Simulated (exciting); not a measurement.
**W L₃-edge absorption of WN2, all-electron BSE**

Aim: the W L₃ absorption edge of WN2 with the electron–hole interaction treated explicitly, and what each term of the kernel does.

Main program and level: exciting sodium; X-ray absorption, core-level Bethe-Salpeter equation, exchange and statically screened direct term, Tamm-Dancoff, all-electron LAPW+lo LDA.

**1. Starting point**

Symmetry: P-6m2, No. 187, hexagonal system. The conventional cell has a = 2.916 Å, b = 2.916 Å, c = 3.901 Å, α = 90.00°, β = 90.00°, γ = 120.00°. W has 6 N at 2.09 Å nearest. Nearest to N lie 1 N at 1.42 Å and 3 W at 2.09 Å. Farther neighbours and most contacts between anions are not listed.

As a file:

```xyz
3
Lattice="2.9164 0.0000 0.0000 -1.4582 2.5257 0.0000 0.0000 0.0000 3.9011" Properties=species:S:1:pos:R:3 pbc="T T T"
W     1.4582    0.8419    1.9506
N     0.0000    0.0000    0.7090
N     0.0000    0.0000    3.1921
```

Differences between curves are given as r.m.s. difference over r.m.s. height.

**2. Ground state**

The species files are the program's own, with muffin-tin radii set in the input.

Contents of input.xml:

```
<input>
  <title>WN2</title>
  <structure speciespath="." autormt="false" epslat="1.0e-5">
    <crystal>
      <basevect>5.5112194200 0.0000000000 0.0000000000</basevect>
      <basevect>-2.7556097099 4.7728560235 0.0000000000</basevect>
      <basevect>0.0000000000 0.0000000000 7.3720270807</basevect>
    </crystal>
    <species speciesfile="W.xml" rmt="1.885">
      <atom coord="0.6666666667 0.3333333333 0.5000000000"/>
    </species>
    <species speciesfile="N.xml" rmt="1.300">
      <atom coord="0.0000000000 0.0000000000 0.1817509600"/>
      <atom coord="0.0000000000 0.0000000000 0.8182490400"/>
    </species>
  </structure>
  <groundstate do="fromscratch" xctype="LDA_PW" ngridk="6 6 4" rgkmax="7" gmaxvr="14" nempty="8" swidth="0.001" maxscl="100" epsengy="1e-5"/>
</input>
```

Command:

```sh
> OMP_NUM_THREADS=1 mpirun -n 2 exciting
```

Numbers of over 12 decimals in the logs are rounded to 6 here.

What it wrote:

```text
EXCITING SODIUM started
********************************************************************************
* Ground-state run starting from atomic densities                              *
********************************************************************************
+ Starting initialization                                                      +
[... lattice and species ...]
 Spin treatment                             :    spin-unpolarised
 Number of Bravais lattice symmetries       :      24
[...]
valence-band maximum at   30      0.3333  0.3333  0.5000
     conduction-band minimum at   10      0.3333  0.3333  0.0000
+ Self-consistent loop stopped                                                 +
 STATE.OUT is written
********************************************************************************
* Groundstate module stopped                                                   *
********************************************************************************
 Total time spent (seconds)                 :        85.63
| EXCITING SODIUM stopped                                                      =
[key lines of the parts left out:]
Total energy                               :    -16265.57544792
Fermi energy                               :         0.56159889
```

Run time: 87 s. Hardware: 2 MPI ranks of Arm Neoverse V1, shared host.

The mesh shows a gap of 1.25 eV. Core levels (Dirac, from the valence top):

| atom | level | energy (eV) |
| --- | --- | --- |
| W | 3s1/2 | -2749.9 |
| W | 3p1/2 | -2518.0 |
| W | 3p3/2 | -2225.8 |
| W | 3d3/2 | -1834.2 |
| W | 3d5/2 | -1770.6 |
| W | 4s1/2 | -563.1 |
| W | 4p1/2 | -466.9 |
| W | 4p3/2 | -399.0 |
| W | 4d3/2 | -240.8 |
| W | 4d5/2 | -228.3 |
| N | 1s1/2 | -374.9 |

**3. A richer basis for the empty states**

Each species file gets more local orbitals, built from u and its energy derivative at 0.15 Ha and u at 0.9 Ha.

input.xml is that of step 2.

Contents of SPECIES.xml, added lines:

```
<lo l="L">  <!-- L = 0, 1, 2, and 3 from Cs on -->
  <wf matchingOrder="0" trialEnergy="0.1500" searchE="false"/>
  <wf matchingOrder="1" trialEnergy="0.1500" searchE="false"/>
  <wf matchingOrder="0" trialEnergy="0.9000" searchE="false"/>
</lo>
```

Command:

```sh
> OMP_NUM_THREADS=1 mpirun -n 2 exciting
```

What it wrote:

```text
EXCITING SODIUM started
********************************************************************************
* Ground-state run starting from atomic densities                              *
********************************************************************************
+ Starting initialization                                                      +
[... lattice and species ...]
 Spin treatment                             :    spin-unpolarised
 Number of Bravais lattice symmetries       :      24
[...]
valence-band maximum at   30      0.3333  0.3333  0.5000
     conduction-band minimum at   10      0.3333  0.3333  0.0000
+ Self-consistent loop stopped                                                 +
 STATE.OUT is written
********************************************************************************
* Groundstate module stopped                                                   *
********************************************************************************
 Total time spent (seconds)                 :       108.56
| EXCITING SODIUM stopped                                                      =
[key lines of the parts left out:]
Total energy                               :    -16265.57559492
Fermi energy                               :         0.56165178
```

Run time: 1.8 min. Hardware: 2 MPI ranks.

Against the first ground state the total energy moves by -1 meV an atom and the gap by 0.00 eV.

**4. Screening, kernels and BSE for W atom 1**

The absorber has 6 N at 2.09 Å (trigonal prismatic, site symmetry -6m2).

Changes to input.xml since step 3:

```diff
@@ -16,3 +16,19 @@
   </structure>
-  <groundstate do="fromscratch" xctype="LDA_PW" ngridk="6 6 4" rgkmax="7" gmaxvr="14" nempty="8" swidth="0.001" maxscl="100" epsengy="1e-5"/>
+  <groundstate do="skip" xctype="LDA_PW" ngridk="6 6 4" rgkmax="7" gmaxvr="14" nempty="8" swidth="0.001" maxscl="100" epsengy="1e-5"/>
+  <xs xstype="BSE" ngridk="5 5 4" ngridq="5 5 4" vkloff="0.097 0.273 0.493" rgkmax="7" nempty="22" gqmax="3" lmaxapwwf="5" lmaxemat="3" broad="0.09151" tevout="true">
+    <energywindow intv="370.257 371.874" points="439"/>
+    <screening screentype="full" nempty="37"/>
+    <BSE xas="true" xasspecies="1" xasatom="1" xasedge="L3" bsetype="singlet" nstlxas="1 18"/>
+    <qpointset>
+      <qpoint>0 0 0</qpoint>
+    </qpointset>
+    <plan>
+      <doonly task="xsgeneigvec"/>
+      <doonly task="writepmatxs"/>
+      <doonly task="scrgeneigvec"/>
+      <doonly task="scrwritepmat"/>
+      <doonly task="screen"/>
+      <doonly task="scrcoulint"/>
+    </plan>
+  </xs>
 </input>
```

Contents of input.xml for the exchange start (cutoff and plan only):

```
  gqmax="2"
  <plan>
    <doonly task="exccoulint"/>
  </plan>
```

Contents of input.xml for the last start (plan only):

```
  <plan>
    <doonly task="bse"/>
  </plan>
```

Command:

```sh
> OMP_NUM_THREADS=1 mpirun -n 2 exciting
> OMP_NUM_THREADS=1 mpirun -n 2 exciting
> OMP_NUM_THREADS=2 exciting
```

What it wrote:

```text
| EXCITING SODIUM started for task xsgeneigvec ( 301)                          =
One-shot GS runs for BSE calculations
One-shot GS runs for k+qmt/2 grids
Info(xsgeneigvec): Generating eigenvectors for Q-point      1
Info(xsgeneigvec): Generation of eigenvectors finished
| EXCITING SODIUM started for task writepmatxs ( 320)                          =
Info(writepmatxs): Momentum matrix elements finished
| EXCITING SODIUM started for task scrgeneigvec ( 401)                         =
One-shot GS runs for BSE calculations
One-shot GS runs for k+qmt/2 grids
[...]
Info(setup_bse_block): Setting up RR part of hamiltonian
Info(setup_bse_block): Singlet spin state
Info(bse): Diagonalizing RR Hamiltonian (TDA)
Info(bse): Invoking Lapack routine ZHEEVR
      7200 eigen solutions found in the interval:
         i1=       1 i2=    7200
Info(bse): Writing excition energies and oscillator strengths to text file.
Info(makespectrum_dist): Making spectrum using formula for coupling with time reversed AR basis.
Info(makespectrum_dist): Using formalism for vanishing momentum transfer.
Info(writederived): Writing quantities derived from the macroscopic dielectric function.
Info(bselauncher): Spectrum finished for iqmt=  1
Info(bselauncher): All done for BSE type singlet
```

Wall time 31 min (2 MPI ranks).

Wall time by task: xsgeneigvec 25 s, writepmatxs 30 s, scrgeneigvec 23 s, scrwritepmat 6.1 s, screen 6.1 min, scrcoulint 10 min, exccoulint 8 min, bse 4.8 min.

The W L₃ spectrum of W atom 1 (energy from the Kohn–Sham onset, core level to the lowest empty state found on the meshes used, 10087.21 eV; the ground-state mesh sets it, and the shifted mesh has its lowest transition 0.10 eV above it; Im ε scaled to the maximum of the singlet run; cut below the end of the band set):

| E (eV) | isotropic | ε ⊥ c | ε ∥ c |
| --- | --- | --- | --- |
| -12.0 | 0.05 | 0.05 | 0.05 |
| -11.5 | 0.05 | 0.05 | 0.05 |
| -11.0 | 0.05 | 0.06 | 0.05 |
| -10.5 | 0.06 | 0.06 | 0.06 |
| -10.0 | 0.06 | 0.07 | 0.06 |
| -9.5 | 0.07 | 0.07 | 0.07 |
| -9.0 | 0.08 | 0.08 | 0.07 |
| -8.5 | 0.09 | 0.09 | 0.08 |
| -8.0 | 0.09 | 0.10 | 0.09 |
| -7.5 | 0.10 | 0.11 | 0.10 |
| -7.0 | 0.12 | 0.12 | 0.11 |
| -6.5 | 0.13 | 0.14 | 0.13 |
| -6.0 | 0.15 | 0.15 | 0.14 |
| -5.5 | 0.17 | 0.18 | 0.16 |
| -5.0 | 0.20 | 0.20 | 0.19 |
| -4.5 | 0.23 | 0.24 | 0.22 |
| -4.0 | 0.27 | 0.28 | 0.25 |
| -3.5 | 0.32 | 0.33 | 0.30 |
| -3.0 | 0.39 | 0.40 | 0.36 |
| -2.5 | 0.46 | 0.48 | 0.43 |
| -2.0 | 0.56 | 0.58 | 0.52 |
| -1.5 | 0.67 | 0.70 | 0.62 |
| -1.0 | 0.79 | 0.81 | 0.74 |
| -0.5 | 0.89 | 0.91 | 0.86 |
| 0.0 | 0.97 | 0.98 | 0.95 |
| 0.5 | 1.00 | 1.00 | 1.00 |
| 1.0 | 0.98 | 0.97 | 1.01 |
| 1.5 | 0.93 | 0.91 | 0.98 |
| 2.0 | 0.85 | 0.83 | 0.90 |
| 2.5 | 0.76 | 0.74 | 0.81 |
| 3.0 | 0.67 | 0.65 | 0.72 |
| 3.5 | 0.59 | 0.57 | 0.63 |
| 4.0 | 0.52 | 0.51 | 0.55 |
| 4.5 | 0.47 | 0.46 | 0.49 |
| 5.0 | 0.42 | 0.41 | 0.43 |
| 5.5 | 0.38 | 0.38 | 0.39 |
| 6.0 | 0.35 | 0.35 | 0.36 |
| 6.5 | 0.33 | 0.33 | 0.33 |
| 7.0 | 0.31 | 0.31 | 0.31 |
| 7.5 | 0.30 | 0.30 | 0.29 |
| 8.0 | 0.29 | 0.29 | 0.28 |
| 8.5 | 0.28 | 0.28 | 0.27 |
| 9.0 | 0.27 | 0.28 | 0.26 |
| 9.5 | 0.27 | 0.27 | 0.25 |
| 10.0 | 0.26 | 0.27 | 0.24 |
| 10.5 | 0.26 | 0.27 | 0.23 |
| 11.0 | 0.25 | 0.26 | 0.23 |
| 11.5 | 0.25 | 0.25 | 0.23 |
| 12.0 | 0.24 | 0.25 | 0.23 |
| 12.5 | 0.23 | 0.24 | 0.23 |
| 13.0 | 0.23 | 0.23 | 0.22 |
| 13.5 | 0.22 | 0.22 | 0.22 |
| 14.0 | 0.21 | 0.21 | 0.21 |
| 14.5 | 0.20 | 0.20 | 0.20 |
| 15.0 | 0.20 | 0.20 | 0.20 |
| 15.5 | 0.19 | 0.20 | 0.19 |
| 16.0 | 0.19 | 0.19 | 0.19 |
| 16.5 | 0.19 | 0.19 | 0.18 |
| 17.0 | 0.18 | 0.19 | 0.18 |
| 17.5 | 0.18 | 0.18 | 0.17 |
| 18.0 | 0.18 | 0.18 | 0.17 |
| 18.5 | 0.18 | 0.18 | 0.17 |
| 19.0 | 0.17 | 0.18 | 0.17 |
| 19.5 | 0.17 | 0.17 | 0.16 |
| 20.0 | 0.16 | 0.17 | 0.16 |
| 20.5 | 0.16 | 0.16 | 0.16 |
| 21.0 | 0.15 | 0.16 | 0.15 |
| 21.5 | 0.15 | 0.15 | 0.15 |
| 22.0 | 0.15 | 0.15 | 0.15 |
| 22.5 | 0.14 | 0.14 | 0.15 |
| 23.0 | 0.14 | 0.14 | 0.15 |
| 23.5 | 0.15 | 0.14 | 0.15 |
| 24.0 | 0.15 | 0.15 | 0.16 |
| 24.5 | 0.15 | 0.15 | 0.16 |
| 25.0 | 0.16 | 0.15 | 0.17 |

Maxima (height): 0.6 eV (1.00).

The Hamiltonian has 7200 rows. The lowest groups of eigenvalues and the brightest ones, on the scale above (the program counts from the shifted mesh's onset, 0.10 eV higher). Core spinors bring spin-forbidden partners, so dark means forbidden by spin or by symmetry, and the shifted mesh splits states that symmetry would keep together:

| energy (eV) | states within 10 meV | relative strength |
| --- | --- | --- |
| -0.375 | 4 | 0.87 |
| -0.354 | 4 | 1.00 |
| -0.268 | 4 | 0.93 |
| -0.065 | 4 | 0.073 |
| -0.046 | 4 | 0.019 |
| 0.010 | 4 | 0.039 |
| 0.552 | 8 | 0.20 |
| 0.748 | 8 | 0.29 |
| 0.827 | 8 | 0.21 |
| 1.629 | 8 | 0.21 |

**5. Independent particles**

Changes to input.xml since step 4:

```diff
@@ -20,3 +20,3 @@
     <screening screentype="full" nempty="37"/>
-    <BSE xas="true" xasspecies="1" xasatom="1" xasedge="L3" bsetype="singlet" nstlxas="1 18"/>
+    <BSE xas="true" xasspecies="1" xasatom="1" xasedge="L3" bsetype="IP" nstlxas="1 18"/>
     <qpointset>
@@ -25,8 +25,3 @@
     <plan>
-      <doonly task="xsgeneigvec"/>
-      <doonly task="writepmatxs"/>
-      <doonly task="scrgeneigvec"/>
-      <doonly task="scrwritepmat"/>
-      <doonly task="screen"/>
-      <doonly task="scrcoulint"/>
+      <doonly task="bse"/>
     </plan>
```

Command:

```sh
> OMP_NUM_THREADS=2 exciting
```

What it wrote:

```text
| EXCITING SODIUM started for task bse ( 445)                                  =
Info(bselauncher): Init time:    1.725214
Info(bselauncher): Setting up and diagonalizing BSE Hamiltonian.
Info(bselauncher): Using momentum transfer vectors from list :   1 to  1
Info(bselauncher): Distributing qmt-points over   1 processes.
Info(bselauncher): BSE type: IP
Info(bselauncher): Momentum transfer list index: iqmt=  1
Info(bselauncher): Momentum transfer: vqmtl=   0.000   0.000   0.000
Info(bse): Inspecting occupations...
Info(setranges_modxs): Number of non-reduced k-points:      100
[...]
highest unoccupied state:  37
  Opening gap with a scissor of:      0.000/H      0.000/eV
Info(select_transitions): Number of participating transitions:    7200
Info(bse): Selecting transitions...
Info(bse):bsegap (eV): 10087.315704
Info(bse): IP requested, nothing much to do
Info(bse): Writing excition energies and oscillator strengths to text file.
Info(makespectrum_dist): Making spectrum using formula for coupling with time reversed AR basis.
Info(makespectrum_dist): Using formalism for vanishing momentum transfer.
Info(writederived): Writing quantities derived from the macroscopic dielectric function.
Info(bselauncher): Spectrum finished for iqmt=  1
Info(bselauncher): All done for BSE type IP
```

The job ended after 3 s (2 threads).

Maxima (height): 2.6 eV (0.85). The spectrum differs from the singlet run by 37 % r.m.s. Moving the earlier curve by +2.1 eV leaves 11 %. The highest maximum lies at 2.6 eV (0.85), against 0.6 eV (1.00).

**6. Exchange alone**

Changes to input.xml since step 5:

```diff
@@ -20,3 +20,3 @@
     <screening screentype="full" nempty="37"/>
-    <BSE xas="true" xasspecies="1" xasatom="1" xasedge="L3" bsetype="IP" nstlxas="1 18"/>
+    <BSE xas="true" xasspecies="1" xasatom="1" xasedge="L3" bsetype="RPA" nstlxas="1 18"/>
     <qpointset>
```

Command:

```sh
> OMP_NUM_THREADS=2 exciting
```

What it wrote:

```text
| EXCITING SODIUM started for task bse ( 445)                                  =
Info(bselauncher): Init time:    1.726337
Info(bselauncher): Setting up and diagonalizing BSE Hamiltonian.
Info(bselauncher): Using momentum transfer vectors from list :   1 to  1
Info(bselauncher): Distributing qmt-points over   1 processes.
Info(bselauncher): BSE type: RPA
Info(bselauncher): Momentum transfer list index: iqmt=  1
Info(bselauncher): Momentum transfer: vqmtl=   0.000   0.000   0.000
Info(bse): Inspecting occupations...
Info(setranges_modxs): Number of non-reduced k-points:      100
[...]
Info(setup_bse_block): Setting up RR part of hamiltonian
Info(setup_bse_block): Using RPA approximation
Info(bse): Diagonalizing RR Hamiltonian (TDA)
Info(bse): Invoking Lapack routine ZHEEVR
      7200 eigen solutions found in the interval:
         i1=       1 i2=    7200
Info(bse): Writing excition energies and oscillator strengths to text file.
Info(makespectrum_dist): Making spectrum using formula for coupling with time reversed AR basis.
Info(makespectrum_dist): Using formalism for vanishing momentum transfer.
Info(writederived): Writing quantities derived from the macroscopic dielectric function.
Info(bselauncher): Spectrum finished for iqmt=  1
Info(bselauncher): All done for BSE type RPA
```

Run time: 4.8 min. Hardware: 2 threads.

Maxima (height): 2.6 eV (0.85). The spectrum is that of the independent-particle run within 1 %.

**7. Broadening**

Changed against the first singlet run: half width (eV) from 2.49 to 7.47.

Changes to input.xml since step 6:

```diff
@@ -17,6 +17,6 @@
   <groundstate do="skip" xctype="LDA_PW" ngridk="6 6 4" rgkmax="7" gmaxvr="14" nempty="8" swidth="0.001" maxscl="100" epsengy="1e-5"/>
-  <xs xstype="BSE" ngridk="5 5 4" ngridq="5 5 4" vkloff="0.097 0.273 0.493" rgkmax="7" nempty="22" gqmax="3" lmaxapwwf="5" lmaxemat="3" broad="0.09151" tevout="true">
+  <xs xstype="BSE" ngridk="5 5 4" ngridq="5 5 4" vkloff="0.097 0.273 0.493" rgkmax="7" nempty="22" gqmax="3" lmaxapwwf="5" lmaxemat="3" broad="0.27452" tevout="true">
     <energywindow intv="370.257 371.874" points="439"/>
     <screening screentype="full" nempty="37"/>
-    <BSE xas="true" xasspecies="1" xasatom="1" xasedge="L3" bsetype="RPA" nstlxas="1 18"/>
+    <BSE xas="true" xasspecies="1" xasatom="1" xasedge="L3" bsetype="singlet" nstlxas="1 18"/>
     <qpointset>
```

Command:

```sh
> OMP_NUM_THREADS=2 exciting
```

What it wrote:

```text
| EXCITING SODIUM started for task bse ( 445)                                  =
Info(bselauncher): Init time:    1.728598
Info(bselauncher): Setting up and diagonalizing BSE Hamiltonian.
Info(bselauncher): Using momentum transfer vectors from list :   1 to  1
Info(bselauncher): Distributing qmt-points over   1 processes.
Info(bselauncher): BSE type: singlet
Info(bselauncher): Momentum transfer list index: iqmt=  1
Info(bselauncher): Momentum transfer: vqmtl=   0.000   0.000   0.000
Info(bse): Inspecting occupations...
[...]
Info(setup_bse_block): Setting up RR part of hamiltonian
Info(setup_bse_block): Singlet spin state
Info(bse): Diagonalizing RR Hamiltonian (TDA)
Info(bse): Invoking Lapack routine ZHEEVR
      7200 eigen solutions found in the interval:
         i1=       1 i2=    7200
Info(bse): Writing excition energies and oscillator strengths to text file.
Info(makespectrum_dist): Making spectrum using formula for coupling with time reversed AR basis.
Info(makespectrum_dist): Using formalism for vanishing momentum transfer.
Info(writederived): Writing quantities derived from the macroscopic dielectric function.
Info(bselauncher): Spectrum finished for iqmt=  1
Info(bselauncher): All done for BSE type singlet
```

Run time: 4.8 min. Hardware: 2 threads.

(Part 1 of 2 ends here.)

[Banner, clock and machine lines of the logs are left out without a mark of their own.]

[Logs are printed without paths, hosts, clocks, repeated set-up lines and the standing remarks that a program may print on its own settings, such as how far it seeks lower states.]

[Hosts, paths, dates, database ids (printed as entryN), source tags and the programs' standing remarks are cut or masked in the printed files.]
